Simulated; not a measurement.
# SiC (P6_3mc): Li_i (void), q = 0, part 2 of 2

Aim: the structure, spin and electronic states of Li_i (void) in SiC (P6_3mc) with charge 0. The model is a cell of 108 host atoms with 1 Li put in.

Plane-wave PAW DFT, r2SCAN; relaxation and single points of a defect supercell.

So far: Set-up; Geometry, r2SCAN.

## 2. Geometry, r2SCAN (continued)

Level of this step: plane-wave PAW DFT, r2SCAN; relaxation of all atoms of a defect supercell; PAW set soft_1.

Step by step:

```tsv
step	energy less that of the first step (eV)	largest force component (eV/Å)
1	0.0000	4.1502
2	-3.4118	1.6488
3	-4.4669	0.1548
4	-4.4669	0.1659
5	-4.4669	0.1546
6	-4.4669	0.1660
7	-4.4775	0.0165
```

Relaxation steps 4, 6 were tried and not accepted.

The atoms that moved most (Å, from the sites as typed, ahead of the random displacement, the mean shift of all atoms taken out):

```tsv
atom	dx	dy	dz	length
Li109	-0.016	0.013	-0.170	0.172
Si17	-0.080	0.044	0.064	0.111
Si53	0.066	0.043	0.060	0.099
Si5	-0.006	-0.077	0.060	0.098
Si14	-0.011	0.061	-0.043	0.076
Si74	-0.059	-0.021	-0.042	0.076
Si2	0.033	-0.019	-0.043	0.058
C95	-0.036	0.021	0.029	0.051
```

The largest force component ends at 0.0165 eV/Å, within the tolerance of 0.02 eV/Å. The energy fell by 4.48 eV, counted from the randomly displaced start.

Neighbours of Li109 at the end:

```tsv
atom	distance (Å)
C20	1.938
C56	1.939
C8	1.943
Si17	2.193
Si53	2.205
Si5	2.208
Si14	2.329
Si74	2.332
Si2	2.337
```

## 3. Single point on the relaxed structure

The relaxed structure is kept and the sampling changed to a 2×2×2 shifted mesh. This run also reports how far each state near the gap is spread, and the spin density at the nuclei.

The sampling is now a 2×2×2 shifted mesh.

q0_M1.point/input.yaml reads:

```yaml
crystal:
  checkpoint: "../q0_M1.relax.run"
  host: checkpoint
basis:
  ecutwfc: 500
  xc_grid: 2
hamiltonian:
  xc: r2scan
  pseudopotentials: { kind: paw, paw: { folder: soft_1 } }
kpoints:
  mp_grid: { grid: [2, 2, 2], shift: [0.5, 0.5, 0.5] }
magnetization:
  spin_polarized: true
  initial_magnetization: 1
  spin_locking: { lock_magnetization: hard }
scf:
  occupations: { method: fermi_dirac, width: 0.01 }
  max_iter: 60
output:
  forces: true
  eigenvalues: true
  charged_corrections:
    epsilon: [7.09, 7.09, 7.35]
    static_epsilon: [10.43, 10.43, 10.95]
    defect_position: [0.111111, 0.222222, 0.437048]
  eigenstates: { localisation: true }
  populations: true
  efg: {}
  band_densities: [{ bands: [v1, v1] }, { bands: [c1, c1] }]
  write_density: true
  write_potential: true
  volumetric_format: npy
checkpoint:
  read: "../q0_M1.relax.run"
  write: "../q0_M1.point.run"
  compress: false
  write_wavefunctions: false
  write_every: 100000
```

Started as:

```bash
$ dft run input.yaml --threads 4 --pin off --max-ram 15073MiB --backend cpu --events-out ev --progress --plain --runs-dir out
```

Numbers of over 12 decimals in the logs are rounded to 6 here.

What it wrote:

```text
[...]
crystal.checkpoint: the structure is that of <dir>, a `relax` run, at its step 7: its result, under r2scan at a charge of 0 e; 109 atoms read, 0 with a starting moment; crystal.structure_sha256 for this input is
[...]
Crystal: 109 atoms, lattice volume = 1116.095 Å³
Basis set: ecut = 500 eV, 28399 PW (Γ), exchange–correlation on 144×144×240 points (8 copies of the dense FFT grid, shifted against one another)
Bands: 327, of which v1, the nominal top of the filled ones, is band 218 counted from 1 (217 counted from 0)
Symmetry: 1 space group operations
[...]
k-points: 4 of 8 (time reversal used)
[...]
Stability of the state it starts from, as read at its close in the collinear treatment: not read, because the mixer in use, unlike msr1, does not test its closes by its own steps (another_mixer); its run was given moments
Starting moments: Σ|m| = 1 μB on 109 of 109 sites; this step starts from the density that it was given
[...]
SCF iter   1: F=—  HF=-48334.201517 eV  |F-HF|=—  |Δ(HF+E_count)|=         —  Δρ=1.53e-3 (↑1.48e-3 ↓1.53e-3)  dr2=7.14e-2  dr2_τ=1.12e-3  dr2_m=1.92e-3  M=1.000 μB ∫|m|=1.074 μB  β_m=1.20  ethr=1.67e-5  ⟨swp⟩=9.2  Hψ=19608  notcnv=0  defer=3
[...]
spin=Collinear: Kerker preconditioning applied to the charge; magnetization (m = ρ↑ − ρ↓) channel mixes plain (no charge-response kernel on spin).
SCF iter   2: F=—  HF=-48334.215544 eV  |F-HF|=—  |Δ(HF+E_count)|=   1.40e-2  Δρ=1.09e-3 (↑1.06e-3 ↓1.09e-3)  dr2=4.32e-2  dr2_τ=1.18e-4  dr2_m=1.46e-4  M=1.000 μB ∫|m|=1.081 μB  β_m=1.20  ethr=1.64e-5  ⟨swp⟩=5.0  Hψ=4826  notcnv=0  defer=2  κ⁻¹=1.0e0(r=1)
[...]
SCF iter  12: F=-48334.217806 eV  HF=-48334.217806 eV  |F-HF|=6.69e-10  |Δ(HF+E_count)|=   4.50e-9  Δρ=4.27e-7 (↑4.27e-7 ↓4.18e-7)  dr2=5.89e-9  dr2_τ=3.52e-11  dr2_m=2.57e-10  M=1.000 μB ∫|m|=1.095 μB  ethr=5.17e-12  ⟨swp⟩=7.0  Hψ=12207  notcnv=0
SCF 1 converged in 12 iterations: F = -48334.217806 eV  dr2 = 5.89e-9
[...]
this state was not tested for a lower state beside it, because the mixer in use, unlike msr1, does not test its closes by its own steps (another_mixer; see scf.mixing.algorithm and scf.lower_state_search)
SCF converged after 12 iterations
Magnetization: 1.0000 μB (218.0000 up, 217.0000 down)
Absolute magnetization: 1.0991 μB (∫|ρ↑−ρ↓|, with the PAW one-centre terms)
[...]
Per-site moments (μB) at R_I (Å): [(0.00158617, 0.775048), (0.00273573, 0.766013), (0.00345769, 0.774048), [... 106 left out ...]
Free energy (F): -48334.217806 eV
[...]
Internal energy: -48334.213249 eV  (E = F + TS)
E sigma→0 (E₀):  -48334.215528 eV
Entropy (-TS):   -0.004556 eV (-0.042 meV/atom)
Fermi energy:    12.135424 (↑ 12.180786, ↓ 10.758164) eV
[...]
--- Forces (eV/Å), atoms counted from 1 ---
  atom   1  Si     0.08042908    -0.04307631     0.03976388
  atom   2  Si    -0.09069792     0.05293616     0.02830286
  [... 2 atoms left out ...]
  atom   5  Si    -0.00982893    -0.00753839     0.00940391
  [... 2 atoms left out ...]
  atom   8  C      0.16316594    -0.03855712    -0.02016459
  [... 2 atoms left out ...]
  atom  11  C     -0.07323989     0.04834286    -0.05209337
  [... 5 atoms left out ...]
  atom  17  Si     0.02431377    -0.01184865    -0.02090649
  [... 2 atoms left out ...]
  atom  20  C      0.13169575    -0.08243115    -0.00244701
  [... 2 atoms left out ...]
  atom  23  C     -0.01367049     0.04726099     0.04192596
  [... 29 atoms left out ...]
  atom  53  Si    -0.02891561     0.00760835     0.00800616
  [... 2 atoms left out ...]
  atom  56  C      0.13158385    -0.10015817    -0.01908539
  [... 26 atoms left out ...]
  atom  83  C     -0.01707252     0.04962522     0.03675472
  [... 25 atoms left out ...]
  atom 109  Li     0.03858499    -0.04614476    -0.02121866
  max |Σ_I F_I| component: 5.19e-2 eV/Å
--- PAW observables at the nuclei: V_zz in 10²¹ V/m², potentials from the cell's mean, atoms counted from 1 ---
  [... 8 lines on atoms farther from the defect left out ...]
  atom   5  Si V_zz =    -2.828508   η = 0.4039   by run symmetry: allowed
            electrostatic potential = -1361.309602 V   contact ρ = 12850.958787 e/Å³   contact ρ_s (e/Å³): all electrons +0.043106, valence +0.041459
  [... 4 lines on atoms farther from the defect left out ...]
  atom   8  C  V_zz =    -0.370869   η = 0.8892   by run symmetry: allowed
[...]
atom  11  C  V_zz =    -0.266304   η = 0.5586   by run symmetry: allowed
[...]
atom  17  Si V_zz =    -3.058979   η = 0.3121   by run symmetry: allowed
[...]
atom  20  C  V_zz =    -0.386365   η = 0.9417   by run symmetry: allowed
[...]
atom  23  C  V_zz =    -0.228192   η = 0.6078   by run symmetry: allowed
[...]
atom  53  Si V_zz =    -2.872140   η = 0.3983   by run symmetry: allowed
[...]
atom  56  C  V_zz =    -0.374025   η = 0.9087   by run symmetry: allowed
[...]
atom  83  C  V_zz =    -0.233929   η = 0.6169   by run symmetry: allowed
[...]
atom 109  Li V_zz =    +0.151669   η = 0.0190   by run symmetry: allowed
[...]
--- Band table (eV; the first three rows and the last of 8) ---
[...]
[... further k-points left out ...]
--- Löwdin populations: 109 sites ---
  site symbol       q [e]    m [muB]
     0     Si      2.9336     0.0070
     1     Si      2.9821     0.0116
  [... 2 atoms left out ...]
     4     Si      3.0269     0.0180
  [... 2 atoms left out ...]
     7      C      5.0205     0.0037
  [... 2 atoms left out ...]
    10      C      4.9695     0.0052
  [... 5 atoms left out ...]
    16     Si      3.0292     0.0157
  [... 2 atoms left out ...]
    19      C      5.0195     0.0042
  [... 2 atoms left out ...]
    22      C      4.9682     0.0041
  [... 29 atoms left out ...]
    52     Si      3.0272     0.0180
  [... 2 atoms left out ...]
    55      C      5.0208     0.0037
  [... 26 atoms left out ...]
    82      C      4.9681     0.0040
  [... 25 atoms left out ...]
   108     Li      2.1642     0.0010
  spilling = 0.010484 (of n_electrons = 435.000000)
--- Band densities, each state counted as filled ---
  window                                       electrons  max residual (eV)  cut levels
  bands: [v1, v1]                    1.000000 + 1.000000             3.3e-4           0
  bands: [c1, c1]                    1.000000 + 1.000000             3.4e-4           0
```

It took 9.3 min on 4 threads of Arm Neoverse V2, shared host; peak memory 9.2 GiB.

Under r2SCAN at a 2×2×2 shifted mesh the largest force component on this structure is 0.19 eV/Å, so it isn't at rest in these settings.

From eigenstates.tsv, first k-point; energies on the run's zero. The participation number counts the atoms that a state is spread over, of 109; bands count from 0.

```tsv
spin	band	energy (eV)	occupation	participation	largest share on	share
down	211	8.717	1.00	65.0	C96	0.03
down	212	8.807	1.00	72.1	C104	0.03
down	213	8.966	1.00	79.0	C45	0.02
down	214	8.973	1.00	79.2	C70	0.02
down	215	9.071	1.00	71.1	C7	0.02
down	216	9.199	1.00	79.6	C103	0.02
down	217	12.246	0.00	99.2	Si87	0.02
down	218	12.298	0.00	100.9	Si3	0.02
down	219	12.538	0.00	95.7	Si4	0.02
down	220	12.590	0.00	97.8	Si16	0.02
down	221	12.860	0.00	105.4	Si14	0.01
up	211	8.710	1.00	64.8	C96	0.03
up	212	8.798	1.00	71.9	C104	0.03
up	213	8.958	1.00	79.4	C45	0.02
up	214	8.965	1.00	79.6	C70	0.02
up	215	9.062	1.00	70.4	C7	0.02
up	216	9.194	1.00	79.7	C103	0.02
up	217	12.194	0.22	97.7	Si87	0.02
up	218	12.254	0.00	100.3	Si3	0.02
up	219	12.486	0.00	94.8	Si4	0.02
up	220	12.545	0.00	97.2	Si16	0.02
up	221	12.814	0.00	105.2	Si89	0.01
```

Löwdin populations of the atoms near the centre, and their excess over far atoms of the same element, which can also hold differences between inequivalent host sites (the log counts sites from 0):

```tsv
atom	distance from the centre (Å)	electrons	excess
Li109	0.17	2.164	-
C8	2.00	5.021	0.042
C56	2.01	5.021	0.042
C20	2.03	5.020	0.041
Si5	2.11	3.027	0.082
Si53	2.11	3.027	0.082
Si17	2.12	3.029	0.084
C11	2.36	4.969	-0.009
```

The atoms' spheres hold 0.18 of the 1 μB, none over 0.01 μB.

Isotropic hyperfine couplings from the contact spin densities (Fermi contact term with core polarisation, no dipolar part), the largest:

```tsv
atom	isotope	distance from the centre (Å)	contact spin density (e/Å³)	A (MHz)
C11	13C	2.36	0.104	17.3
C71	13C	4.96	0.0996	16.6
C35	13C	4.96	0.0952	15.9
C47	13C	4.96	0.0947	15.8
C95	13C	3.94	0.0945	15.7
C93	13C	6.73	0.0937	15.6
Si2	29Si	2.43	0.115	-15.2
C23	13C	2.37	0.0912	15.2
C83	13C	2.37	0.0905	15.1
C45	13C	5.13	0.0819	13.6
```

Electrostatic potential energy in the ac plane at fractional y = 0.222, through the centre, with atoms of Si and C and Li within 0.45 Å of it. With pseudopotentials it is smooth inside the atoms' cores, unlike the true potential.

Ten even steps from '_' (-29 eV) to '@' (13 eV), each cell a mean:
```
%%@@@@@@@@@@######%%@@@@@@@@%%####%%@@@@@@@@@@%%####
@@@@@@@@@@@@@@@@@@@@@@@@@@@@@@@@@@@@@@@@@@@@@@@@@@@@
@@##++++**%%@@@@@@%%**++++##%%@@@@@@%%**==**%%@@@@@@
##::--==..++%%@@%%**..==--::##@@@@%%==::==::--%%@@@@
##--::::::**@@@@@@**::::::--##@@@@%%++::::::==%%@@@@
@@%%****##@@@@@@@@@@##****%%@@@@@@@@%%##++##%%@@@@@@
@@++____::%%@@@@@@%%--____==%%@@@@@@##..__..**@@@@@@
%%**::::==%%##**##%%==::::**%%##**%%##--..--####**##
%%@@@@@@@@%%######%%@@@@@@@@%%####%%@@@@@@@@@@%%####
@@@@@@@@@@@@@@@@@@@@@@@@@@@@@@@@@@@@@@@@@@@@@@@@@@@@
@@@@@@@@@@@@%%%%%%@@@@@@@@@@@@%%%%@@@@@@@@@@@@%%%%%%
%%@@@@@@@@%%######%%@@@@@@@@%%##**##@@@@@@@@%%######
%%%%##**##%%%%%%%%%%@@@@@@@@%%####%%@@@@@@@@@@%%%%%%
%%++..__==%%@@@@@@@@@@@@@@@@@@@@@@@@@@@@@@@@@@@@@@@@
%%##++++##%%%%%%%%@@@@@@@@@@@@%%%%@@@@@@@@@@@@@@%%%%
%%@@@@@@@@%%##**##%%@@@@@@@@%%****##@@@@@@@@%%######
%%@@@@@@@@%%%%####%%@@@@@@@@%%####%%@@@@@@@@%%%%####
@@@@@@@@@@@@@@@@@@@@@@@@@@@@@@@@@@@@@@@@@@@@@@@@@@@@
@@##++++**%%@@@@@@%%**++++##%%@@@@@@%%**++**%%@@@@@@
##::--==..++%%@@%%++..==--::##%%@@%%==..==..==%%@@@@
##--::::::**@@@@@@**::::::--##@@@@%%==::--::==%%@@@@
@@%%**++##@@@@@@@@@@##++**%%@@@@@@@@%%**++**%%@@@@@@
%%++____::%%@@@@@@%%--____==%%@@@@@@##..__..##@@@@@@
%%**::..==%%##**##%%==..::**%%##**####--..--##%%****
```
Columns run along a (9.2 Å; values clipped at the 3rd and 97th percentile), rows up along c (15.1 Å). Atoms in or near the plane, at fractional coordinates: Si at (0.11, 0.83), Si at (0.11, 0.17), C at (0.11, 0.71), C at (0.11, 0.04), Si at (0.45, 0.83), Si at (0.45, 0.17), C at (0.45, 0.71), C at (0.45, 0.04), Si at (0.78, 0.83), Si at (0.78, 0.17), C at (0.78, 0.71), C at (0.78, 0.04), Li at (0.11, 0.43).

Valence density in the ac plane at fractional y = 0.222, through the centre, with atoms of Si and C and Li within 0.45 Å of it. It is the smooth field of the valence electrons, not physical close to the nuclei.

Ten steps, logarithmic in the rise over the least value, from '_' (0.0 e/Å³) to '@' (5.5 e/Å³), each cell a mean:
```
------==--------------==----------------==----------
::::......::------::::....::::------::......::::----
==--------==========--------==========------========
====--::--============::::============--::--========
--------------::--------------::::--------------::::
--==****++--::..::--++****==--....::==++**++==::....
==**####**++------++**####**==----==++######++==----
++****##**++==--==++********++==--==++**##**++==----
------==--------------====--------------==----------
::..____..::------::..____..::----::....__..::------
--::..__..--==++==--..__..::==++++==--..__..--==++++
==::....::==++++++==::....--==++++==--::..::--++++++
--::--==::::--==--::..____..----==--::..__..::--==--
::++@@@@**::------::______..::----::..______..::----
==--****==--==++==--..__..::==++++==--..__..--==++++
==--....::==++++++==::....--==++++==--::..::--==++++
--....__..::--==--::..__..::----==--::..__..::--==--
::........::------::......::::----::::......::------
==--------==========--------==========------========
====::::--==========--::--============--::--========
--------------::--------------::::--------------::::
--==****++--::..::--++****==--....::==++**++==::....
==**####**++------++**####**==----==++######++==----
++****##**++==--==++**##****++==--==++**##**++==----
```
Columns run along a (9.2 Å), rows up along c (15.1 Å). Atoms in or near the plane, at fractional coordinates: Si at (0.11, 0.83), Si at (0.11, 0.17), C at (0.11, 0.71), C at (0.11, 0.04), Si at (0.45, 0.83), Si at (0.45, 0.17), C at (0.45, 0.71), C at (0.45, 0.04), Si at (0.78, 0.83), Si at (0.78, 0.17), C at (0.78, 0.71), C at (0.78, 0.04), Li at (0.11, 0.43).

From the caveats of place-levels on the r2SCAN run of this state at a 2×2×2 shifted mesh, each cut to its opening words:

- charge 0 (1 μB): a band-filling correction moves a carrier to the host's band edge, which changes its energy by -0.089 eV
- charge 0 (1 μB): its alignment with the host at atomic sites is doubtful: the mean over the far sites moves by -0.0955 eV from their farther parts to their nearer, more than [...]
- charge 0 (1 μB): its sublattices stand up to 0.0126 Å off the host's, which by the two runs' forces adds about +0.02 eV to its energy against the host's, and moves the band [...]
- charge 0 (1 μB): its moments are held at its close (magnetization.spin_locking), by a field of 0.045 eV a Bohr magneton, and its energy and levels are of the state that this [...]
- charge 0 (1 μB): flagged: stability check not made

## 4. Results

```yaml
charge: 0
total_moment: 1.00 μB, locked in the input
energy_gained_in_the_first_finished_relaxation_of_this_state_as_set_up: 4.48 eV, from the start as set up
largest_displacement_from_the_places_given_at_the_start: 0.17 Å
neighbours_of_li109: C 1.94, C 1.94, C 1.94, Si 2.19, Si 2.20, Si 2.21 Å
states_at_the_filling_edge: filled in part
```

In words: At charge 0 the cell relaxes by 4.48 eV from its start (a figure that depends in part on that start) in its first finished relaxation; after the last one (r2SCAN) atoms stand up to 0.17 Å from the places given at the start. place-levels (r2SCAN) holds charge 0 at 1 μB, and puts (+1/0) at 2.40 eV (with band filling) above the valence top, with a gap of 2.37 eV. The energy fell by 4.477 eV from the randomly displaced start; against the sites as typed, Li109 ends farthest off, by 0.17 Å, once the mean shift is taken out. Under r2SCAN at a 2×2×2 shifted mesh, some levels at the filling edge are filled in part, under a smearing of 0.01 eV. Under r2SCAN at a 2×2×2 shifted mesh, the place-levels run that reads this state adds a band-filling term of -0.09 eV, which it does where it finds carriers beyond a band edge of the host. Under r2SCAN the spin or a carrier reads as spread out; as far as it is, those hyperfine couplings shrink as the cell grows and aren't those of a centre alone. Keep in mind: r2SCAN makes the gap too small and tends to spread out bound carriers; force components of up to 0.19 eV/Å remain in a run at the final settings.

[Logs are printed without paths, hosts, clocks, repeated set-up lines and the standing remarks that a program may print on its own settings, such as how far it seeks lower states.]

[Hosts, paths, dates, database ids (printed as entryN), source tags and the programs' standing remarks are cut or masked in the printed files.]

[A defect's name tells the site on which it was built; relaxed atoms can leave that site.]

[For some hosts the program warned that the k-mesh of the response run may be too coarse for force constants and the static dielectric constant; such warnings are not shown here.]
